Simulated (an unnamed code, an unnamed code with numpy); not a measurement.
Records of electronic-structure calculations.

```
SnO2: band edges, effective masses and transport
1.0
     1.60546    0.92691    4.41052
    -1.60546    0.92691    4.41052
     0.00000   -1.85382    4.41052
Sn O
1 2
Direct
  0.50000 0.50000 0.50000
  0.24143 0.24143 0.24143
  0.75857 0.75857 0.75857
# method: DFT PBEsol, scalar-relativistic, plane waves, PAW; PAW set soft_1
# program: the unnamed code and the unnamed code with numpy post-processing
# settings of one run: cutoff 600 eV, 9×9×9 k-mesh, fixed occupations, PAW set soft 1
# cost: 8 runs, 16 s in all on 8 threads of Arm Neoverse V2, shared host (the runs of this entry)
# notes: Semilocal functionals usually give gaps that are too small, and light masses that are too light along with them. Spin–orbit coupling is left out, which can shift and split bands of the heavier elements.
# gap: 1.798 eV, indirect
# valence-band maximum: Γ–S0 at 0.20
# conduction-band minimum: Γ
# electron masses (mₑ): 0.246, 0.246, 0.285
# hole valleys: 6
# hole masses along [100], from the top branch down (mₑ): 12.9
# hole masses along [001], from the top branch down (mₑ): 0.726
# Seebeck coefficient at 300 K, p-type 1e19 cm⁻³ (x, y, z): 670, 670, 637 µV/K
```

[Launcher and loader lines and one remark on files are left out of these logs.]

[Logs are printed without paths, hosts, clocks, repeated set-up lines and the standing remarks that a program may print on its own settings, such as how far it seeks lower states.]

[Hosts, paths, dates, database ids (printed as entryN), source tags and the programs' standing remarks are cut or masked in the printed files.]
